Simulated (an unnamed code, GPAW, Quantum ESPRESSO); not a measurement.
# Bands by layer and vacuum level of the (100) face of bcc Na (6-atom slab), part 5 of 8

Aim: the bands that angle-resolved photoemission would see on the (100) face of bcc Na (6-atom slab), and the vacuum level.

unnamed code, Quantum ESPRESSO 7.5 and GPAW 26.7.0; DFT, LDA, plane-wave PAW, default files, scalar-relativistic (the session's first sound run).

So far, work function, upper face (eV): step 3 (relaxing the atoms, LDA) 2.79; step 4 (bands by layer, LDA) 2.84; step 6 (Quantum ESPRESSO: planar potential) 2.85.

### Step 8. Quantum ESPRESSO: bands

Level of this step: DFT, LDA, plane waves, ultrasoft GBRV pseudopotentials, scalar-relativistic (Quantum ESPRESSO).

The bands are solved at chosen points on the fixed potential, and their plane-wave coefficients give each state's share by layer.

File bands.in:

```
&control
  calculation = 'bands'
  prefix = 'pes'
  outdir = './tmp'
  pseudo_dir = './pp'
  verbosity = 'high'
/
&system
  ibrav = 0
  nat = 6
  ntyp = 1
  ecutwfc = 40.0
  ecutrho = 200.0
  occupations = 'smearing'
  nbnd = 41
  smearing = 'fd'
  degauss = 0.00367
/
&electrons
  conv_thr = 6e-09
  mixing_beta = 0.3
  electron_maxstep = 120
  mixing_mode = 'local-TF'
  diago_full_acc = .true.
/
ATOMIC_SPECIES
Na 22.9898 na_lda_v1.5.uspp.F.UPF
CELL_PARAMETERS angstrom
 4.282000000 0.000000000 0.000000000
 0.000000000 4.282000000 0.000000000
 0.000000000 0.000000000 26.705000000
ATOMIC_POSITIONS crystal
Na 1.000000000 1.000000000 0.678467290
Na 0.500000000 0.500000000 0.609706489
Na 1.000000000 1.000000000 0.540086126
Na 0.500000000 0.500000000 0.459913874
Na 1.000000000 1.000000000 0.390293511
Na 0.500000000 0.500000000 0.321532710
K_POINTS crystal
48
 0.50000000 0.50000000 0.00000000 1
 0.47500000 0.47500000 0.00000000 1
 0.45000000 0.45000000 0.00000000 1
 0.42500000 0.42500000 0.00000000 1
 0.40000000 0.40000000 0.00000000 1
 0.37500000 0.37500000 0.00000000 1
 ! [... 40 more points ...]
 0.50000000 0.42857143 0.00000000 1
 0.50000000 0.46428571 0.00000000 1
```

Started as:

```bash
$ OMP_NUM_THREADS=1 mpirun -n 8 pw.x -nk 8 -in bands.in > bands.out
```

Output:

```text
[banner, memory and clock lines left out]
Program PWSCF v.7.5 starts

          URL

     Atomic positions and unit cell read from directory:
     ./tmp/pes.save/

     Message from routine setup:
     using ibrav=0 with symmetry is DISCOURAGED, use correct ibrav instead

     G-vector sticks info

     bravais-lattice index     =            0
     lattice parameter (alat)  =       8.0918  a.u.
     unit-cell volume          =    3304.3231 (a.u.)^3
     number of atoms/cell      =            6
     number of atomic types    =            1
     number of electrons       =        54.00
     number of Kohn-Sham states=           41
     kinetic-energy cutoff     =      40.0000  Ry
     charge density cutoff     =     200.0000  Ry
     Exchange-correlation=  SLA  PZ   NOGX NOGC
                           (   1   1   0   0   0   0   0)

     celldm(1)=   8.091807  celldm(2)=   0.000000  celldm(3)=   0.000000
     celldm(4)=   0.000000  celldm(5)=   0.000000  celldm(6)=   0.000000

     crystal axes: (cart. coord. in units of alat)
               a(1) = (   1.000000   0.000000   0.000000 )
               a(2) = (   0.000000   1.000000   0.000000 )
               a(3) = (   0.000000   0.000000   6.236572 )

     reciprocal axes: (cart. coord. in units 2 pi/alat)
               b(1) = (  1.000000  0.000000  0.000000 )
               b(2) = (  0.000000  1.000000  0.000000 )
               b(3) = (  0.000000  0.000000  0.160345 )

     PseudoPot. # 1 for Na read from file:
     ./pp/na_lda_v1.5.uspp.F.UPF
     Pseudo is Ultrasoft, Zval =  9.0
     Generated by new atomic code, or converted to UPF format
     Using radial grid of  819 points,  5 beta functions with:
                l(1) =   0
                l(2) =   0
                l(3) =   1
                l(4) =   1
                l(5) =   2
     Q(r) pseudized with  8 coefficients,  rinner =    1.250   1.250   1.250
                                                       1.250   1.250

     atomic species   valence    mass     pseudopotential
     Na                9.00    22.98980     Na( 1.00)

     16 Sym. Ops., with inversion, found ( 8 have fractional translation)

                                    s                        frac. trans.

      isym =  1     identity

 cryst.   s( 1) = (     1          0          0      )
                  (     0          1          0      )
                  (     0          0          1      )

 cart.    s( 1) = (  1.0000000  0.0000000  0.0000000 )
                  (  0.0000000  1.0000000  0.0000000 )
                  (  0.0000000  0.0000000  1.0000000 )

      isym =  2     180 deg rotation - cart. axis [0,0,1]

 cryst.   s( 2) = (    -1          0          0      )
                  (     0         -1          0      )
                  (     0          0          1      )

 cart.    s( 2) = ( -1.0000000  0.0000000  0.0000000 )
                  (  0.0000000 -1.0000000  0.0000000 )
                  (  0.0000000  0.0000000  1.0000000 )

      isym =  3     180 deg rotation - cart. axis [0,1,0]

 cryst.   s( 3) = (    -1          0          0      )    f =(  0.5000000 )
                  (     0          1          0      )       (  0.5000000 )
                  (     0          0         -1      )       (  0.0000000 )

 cart.    s( 3) = ( -1.0000000  0.0000000  0.0000000 )    f =(  0.5000000 )
                  (  0.0000000  1.0000000  0.0000000 )       (  0.5000000 )
                  (  0.0000000  0.0000000 -1.0000000 )       (  0.0000000 )

      isym =  4     180 deg rotation - cart. axis [1,0,0]

 cryst.   s( 4) = (     1          0          0      )    f =(  0.5000000 )
                  (     0         -1          0      )       (  0.5000000 )
                  (     0          0         -1      )       (  0.0000000 )

 cart.    s( 4) = (  1.0000000  0.0000000  0.0000000 )    f =(  0.5000000 )
                  (  0.0000000 -1.0000000  0.0000000 )       (  0.5000000 )
                  (  0.0000000  0.0000000 -1.0000000 )       (  0.0000000 )

      isym =  5     180 deg rotation - cart. axis [1,1,0]

 cryst.   s( 5) = (     0          1          0      )    f =(  0.5000000 )
                  (     1          0          0      )       (  0.5000000 )
                  (     0          0         -1      )       (  0.0000000 )

 cart.    s( 5) = (  0.0000000  1.0000000  0.0000000 )    f =(  0.5000000 )
                  (  1.0000000  0.0000000  0.0000000 )       (  0.5000000 )
                  (  0.0000000  0.0000000 -1.0000000 )       (  0.0000000 )

      isym =  6     180 deg rotation - cart. axis [1,-1,0]

 cryst.   s( 6) = (     0         -1          0      )    f =(  0.5000000 )
                  (    -1          0          0      )       (  0.5000000 )
                  (     0          0         -1      )       (  0.0000000 )

 cart.    s( 6) = (  0.0000000 -1.0000000  0.0000000 )    f =(  0.5000000 )
                  ( -1.0000000  0.0000000  0.0000000 )       (  0.5000000 )
                  (  0.0000000  0.0000000 -1.0000000 )       (  0.0000000 )

      isym =  7      90 deg rotation - cart. axis [0,0,-1]

 cryst.   s( 7) = (     0         -1          0      )
                  (     1          0          0      )
                  (     0          0          1      )

 cart.    s( 7) = (  0.0000000  1.0000000  0.0000000 )
                  ( -1.0000000  0.0000000  0.0000000 )
                  (  0.0000000  0.0000000  1.0000000 )

      isym =  8      90 deg rotation - cart. axis [0,0,1]

 cryst.   s( 8) = (     0          1          0      )
                  (    -1          0          0      )
                  (     0          0          1      )

 cart.    s( 8) = (  0.0000000 -1.0000000  0.0000000 )
                  (  1.0000000  0.0000000  0.0000000 )
                  (  0.0000000  0.0000000  1.0000000 )

      isym =  9     inversion

 cryst.   s( 9) = (    -1          0          0      )    f =(  0.5000000 )
[...]
cart.    s( 9) = ( -1.0000000  0.0000000  0.0000000 )    f =(  0.5000000 )
[...]
isym = 10     inv. 180 deg rotation - cart. axis [0,0,1]

 cryst.   s(10) = (     1          0          0      )    f =(  0.5000000 )
[...]
cart.    s(10) = (  1.0000000  0.0000000  0.0000000 )    f =(  0.5000000 )
[...]
isym = 11     inv. 180 deg rotation - cart. axis [0,1,0]

 cryst.   s(11) = (     1          0          0      )
[...]
cart.    s(11) = (  1.0000000  0.0000000  0.0000000 )
[...]
isym = 12     inv. 180 deg rotation - cart. axis [1,0,0]

 cryst.   s(12) = (    -1          0          0      )
[...]
6        Na     tau(   6) = (  0.5000000  0.5000000  0.3215327  )

     number of k points=    48  Fermi-Dirac smearing, width (Ry)=  0.0037
                       cart. coord. in units 2pi/alat
        k(    1) = (   0.5000000   0.5000000   0.0000000), wk =   0.0416667
        k(    2) = (   0.4750000   0.4750000   0.0000000), wk =   0.0416667
        k(    3) = (   0.4500000   0.4500000   0.0000000), wk =   0.0416667
        k(    4) = (   0.4250000   0.4250000   0.0000000), wk =   0.0416667
        k(    5) = (   0.4000000   0.4000000   0.0000000), wk =   0.0416667
        k(    6) = (   0.3750000   0.3750000   0.0000000), wk =   0.0416667
        k(    7) = (   0.3500000   0.3500000   0.0000000), wk =   0.0416667
        k(    8) = (   0.3250000   0.3250000   0.0000000), wk =   0.0416667
        k(    9) = (   0.3000000   0.3000000   0.0000000), wk =   0.0416667
        k(   10) = (   0.2750000   0.2750000   0.0000000), wk =   0.0416667
        k(   11) = (   0.2500000   0.2500000   0.0000000), wk =   0.0416667
        k(   12) = (   0.2250000   0.2250000   0.0000000), wk =   0.0416667
        k(   13) = (   0.2000000   0.2000000   0.0000000), wk =   0.0416667
        k(   14) = (   0.1750000   0.1750000   0.0000000), wk =   0.0416667
        k(   15) = (   0.1500000   0.1500000   0.0000000), wk =   0.0416667
        k(   16) = (   0.1250000   0.1250000   0.0000000), wk =   0.0416667
[...]
cryst. coord.
[...]
k(   41) = (   0.5000000   0.2142857   0.0000000), wk =   0.0416667
        k(   42) = (   0.5000000   0.2500000   0.0000000), wk =   0.0416667
        k(   43) = (   0.5000000   0.2857143   0.0000000), wk =   0.0416667
        k(   44) = (   0.5000000   0.3214286   0.0000000), wk =   0.0416667
        k(   45) = (   0.5000000   0.3571429   0.0000000), wk =   0.0416667
        k(   46) = (   0.5000000   0.3928571   0.0000000), wk =   0.0416667
        k(   47) = (   0.5000000   0.4285714   0.0000000), wk =   0.0416667
        k(   48) = (   0.5000000   0.4642857   0.0000000), wk =   0.0416667

     Dense  grid:   157939 G-vectors     FFT dimensions: (  40,  40, 240)

     Smooth grid:   112887 G-vectors     FFT dimensions: (  36,  36, 216)

     The potential is recalculated from file :
     ./tmp/pes.save/charge-density

     negative rho (up, down):  2.413E-06 0.000E+00
     Starting wfcs are   30 randomized atomic wfcs +   11 random wfcs

     Band Structure Calculation
     Davidson diagonalization with overlap

     Computing kpt #:     1  of     6 on this pool

     Computing kpt #:     2  of     6 on this pool

     Computing kpt #:     3  of     6 on this pool

     Computing kpt #:     4  of     6 on this pool

     Computing kpt #:     5  of     6 on this pool

     Computing kpt #:     6  of     6 on this pool
     c_bands:  1 eigenvalues not converged

     ethr =  1.11E-11,  avg # of iterations = 54.8

     End of band structure calculation

          k = 0.5000 0.5000 0.0000 ( 14224 PWs)   bands (ev):

   -53.6616 -53.6616 -53.2929 -53.2929 -53.2879 -53.2879 -26.1669 -26.1669
   -26.1580 -26.1580 -26.1580 -26.1580 -25.8114 -25.8114 -25.8050 -25.8050
   -25.7992 -25.7992 -25.7898 -25.7898 -25.7855 -25.7855 -25.7771 -25.7771
    -0.1176  -0.1176   0.2563   0.2563   0.3563   0.3563   0.8267   0.8267
     1.3572   1.3572   1.8235   1.8235   2.4898   2.4898   2.8688   2.8688
     3.7083

          k = 0.4750 0.4750 0.0000 ( 14200 PWs)   bands (ev):

   -53.6616 -53.6616 -53.2929 -53.2929 -53.2879 -53.2879 -26.1670 -26.1670
   -26.1580 -26.1580 -26.1580 -26.1580 -25.8114 -25.8113 -25.8051 -25.8049
   -25.7993 -25.7991 -25.7901 -25.7896 -25.7855 -25.7852 -25.7772 -25.7771
    -0.3569  -0.1082   0.1207   0.2963   0.3657   0.5047   0.8324   1.0456
     1.1692   1.3667   1.8195   2.0331   2.3050   2.4994   2.8510   3.0678
     3.5991

          k = 0.4500 0.4500 0.0000 ( 14174 PWs)   bands (ev):

   -53.6616 -53.6616 -53.2929 -53.2929 -53.2879 -53.2879 -26.1670 -26.1670
   -26.1579 -26.1579 -26.1579 -26.1579 -25.8112 -25.8109 -25.8055 -25.8048
   -25.7993 -25.7988 -25.7909 -25.7892 -25.7855 -25.7845 -25.7775 -25.7771
    -0.7044  -0.2043  -0.0801   0.3215   0.3938   0.7251   0.8596   1.0271
     1.3952   1.4067   1.7655   2.0904   2.3767   2.5283   2.7763   3.3622
     3.4539

          k = 0.4250 0.4250 0.0000 ( 14152 PWs)   bands (ev):

   -53.6616 -53.6616 -53.2930 -53.2929 -53.2880 -53.2879 -26.1670 -26.1670
[...]
3.5743

          k = 0.4000 0.4000 0.0000 ( 14166 PWs)   bands (ev):

[...]
3.6082

          k = 0.3750 0.3750 0.0000 ( 14172 PWs)   bands (ev):

[...]
3.9286

          k = 0.3500 0.3500 0.0000 ( 14180 PWs)   bands (ev):

[...]
3.6802

          k = 0.3250 0.3250 0.0000 ( 14116 PWs)   bands (ev):

[...]
3.7096

          k = 0.3000 0.3000 0.0000 ( 14114 PWs)   bands (ev):

[...]
3.9354

          k = 0.2750 0.2750 0.0000 ( 14110 PWs)   bands (ev):

[...]
3.8328

          k = 0.2500 0.2500 0.0000 ( 14086 PWs)   bands (ev):

[...]
3.9910

          k = 0.2250 0.2250 0.0000 ( 14087 PWs)   bands (ev):

[...]
4.1850

          k = 0.2000 0.2000 0.0000 ( 14085 PWs)   bands (ev):

[...]
4.3765

          k = 0.1750 0.1750 0.0000 ( 14109 PWs)   bands (ev):

[...]
4.4704

          k = 0.1500 0.1500 0.0000 ( 14091 PWs)   bands (ev):

[...]
4.4052

          k = 0.1250 0.1250 0.0000 ( 14105 PWs)   bands (ev):

[...]
4.4416

[...]
k = 0.5000 0.2143 0.0000 ( 14116 PWs)   bands (ev):

[...]
4.1177

          k = 0.5000 0.2500 0.0000 ( 14138 PWs)   bands (ev):

[...]
4.1171

          k = 0.5000 0.2857 0.0000 ( 14166 PWs)   bands (ev):

[...]
3.8284

          k = 0.5000 0.3214 0.0000 ( 14174 PWs)   bands (ev):

[...]
3.8263

          k = 0.5000 0.3571 0.0000 ( 14144 PWs)   bands (ev):

[...]
3.8724

          k = 0.5000 0.3929 0.0000 ( 14164 PWs)   bands (ev):

[...]
3.7449

          k = 0.5000 0.4286 0.0000 ( 14176 PWs)   bands (ev):

[...]
-25.7990 -25.7990 -25.7902 -25.7902 -25.7849 -25.7849 -25.7773 -25.7773
    -0.4858  -0.4858   0.0167   0.0167   0.7110   0.7110   0.9981   0.9981
     1.2680   1.2680   2.0467   2.0467   2.3325   2.3325   3.0947   3.0947
     3.6184

          k = 0.5000 0.4643 0.0000 ( 14208 PWs)   bands (ev):

   -53.6616 -53.6616 -53.2929 -53.2929 -53.2879 -53.2879 -26.1670 -26.1670
   -26.1580 -26.1580 -26.1579 -26.1579 -25.8113 -25.8113 -25.8050 -25.8050
   -25.7992 -25.7992 -25.7899 -25.7899 -25.7853 -25.7853 -25.7771 -25.7771
    -0.2586  -0.2586   0.2250   0.2250   0.4297   0.4297   0.9529   0.9529
     1.2532   1.2532   1.9410   1.9410   2.3861   2.3861   2.9756   2.9756
     3.6552

     XML data file, pseudopotentials, collected wavefunctions

```

A(k,E), total over k along the path and E. Zero: Fermi level.

Ten even steps from '0' (0.01 eV⁻¹) to '9' (5.15 eV⁻¹), each cell a mean:
```
666655668632224543433444447776
777454575322223443233221137966
786667632222222343433234442698
987774332111111134333432224569
976433111222222223333223443369
343221221111111112433443224653
023212112211111221243223455410
002321211112221111224555553100
000222112111011122124554210000
000012211122222111232110000000
000001222111111122210000000000
000000122222222222100000000000
000000001222222210000000000000
000000000000000000000000000000
000000000000000000000000000000
000000000000000000000000000000
000000000000000000000000000000
000000000000000000000000000000
000000000000000000000000000000
000000000000000000000000000000
000000000000000000000000000000
000000000000000000000000000000
```
Columns: k along the path (Å⁻¹) from 0 to 2.50; rows upwards: E (eV) from -7.7 to 3.07.

Peaks of A(k,E) at the labelled points: for each region the eleven nearest the zero at most, each over 6 % of that point's highest, and the highest may be left out; weight and spread sum the levels within three half widths or 0.3 eV, so near peaks share levels. Peaks of the spectral function, the first 40 of 50 rows:

| point | weight on | E (eV) | A (1/eV) | weight near the peak | rms spread of levels (eV) |
| --- | --- | --- | --- | --- | --- |
| M | total | 0.78 | 4.737 | 6 | 0.204 |
| M | total | 1.16 | 7.193 | 8 | 0.337 |
| M | total | 1.68 | 4.755 | 8 | 0.437 |
| M | total | 2.22 | 4.505 | 6 | 0.407 |
| M | total | 2.68 | 4.319 | 4 | 0.233 |
| M | top | 1.18 | 2.54 | 2.734 | 0.328 |
| M | top | 1.68 | 1.783 | 2.85 | 0.42 |
| M | top | 2.22 | 1.513 | 2.141 | 0.417 |
| M | top | 2.68 | 1.555 | 1.367 | 0.233 |
| M | middle | 0.76 | 1.965 | 2.081 | 0.199 |
| M | middle | 1.12 | 2.201 | 2.531 | 0.332 |
| M | middle | 1.68 | 1.187 | 2.299 | 0.475 |
| M | middle | 2.22 | 1.477 | 1.714 | 0.379 |
| M | middle | 2.66 | 1.206 | 1.264 | 0.231 |
| Γ | total | -3.14 | 1.827 | 2 | 0.271 |
| Γ | total | -2.62 | 1.868 | 2 | 0.271 |
| Γ | total | -1.56 | 1.743 | 1 | 0 |
| Γ | total | -0.42 | 1.736 | 1 | 0 |
| Γ | total | 0.72 | 1.751 | 1 | 0 |
| Γ | total | 1.82 | 1.841 | 1 | 0 |
| Γ | total | 2.5 | 1.928 | 1 | 0 |
| Γ | top | -3.14 | 0.515 | 0.701 | 0.262 |
| Γ | top | -2.62 | 0.779 | 0.701 | 0.262 |
| Γ | top | -1.56 | 0.579 | 0.328 | 0 |
| Γ | top | -0.42 | 0.661 | 0.384 | 0 |
| Γ | top | 0.72 | 0.702 | 0.409 | 0 |
| Γ | top | 1.8 | 0.607 | 0.344 | 0 |
| Γ | top | 2.5 | 0.358 | 0.17 | 0 |
| Γ | middle | -3.16 | 0.798 | 0.598 | 0.216 |
| Γ | middle | -2.66 | 0.308 | 0.598 | 0.216 |
| Γ | middle | -1.56 | 0.576 | 0.342 | 0 |
| Γ | middle | -0.42 | 0.392 | 0.226 | 0 |
| Γ | middle | 0.72 | 0.272 | 0.152 | 0 |
| Γ | middle | 1.8 | 0.312 | 0.181 | 0 |
| Γ | middle | 2.5 | 0.123 | 0.048 | 0 |
| X | total | -1.08 | 3.669 | 4 | 0.265 |
| X | total | -0.56 | 3.744 | 4 | 0.265 |
| X | total | 0.46 | 3.484 | 2 | 0 |
| X | total | 1.58 | 3.439 | 2 | 0 |
| X | total | 2.76 | 3.42 | 2 | 0 |

Levels are drawn here with a half width of 0.2 eV, so heights of A(k,E) don't compare between steps with other widths.

[end of part 5 of 8]

[Logs are printed without paths, hosts, clocks, repeated set-up lines and the standing remarks that a program may print on its own settings, such as how far it seeks lower states.]

[Hosts, paths, dates, database ids (printed as entryN), source tags and the programs' standing remarks are cut or masked in the printed files.]

[Maps of the electrostatic potential energy from the unnamed code leave out the sawtooth potential of an applied field or a dipole correction, so their vacuum need not be flat; work functions include it.]
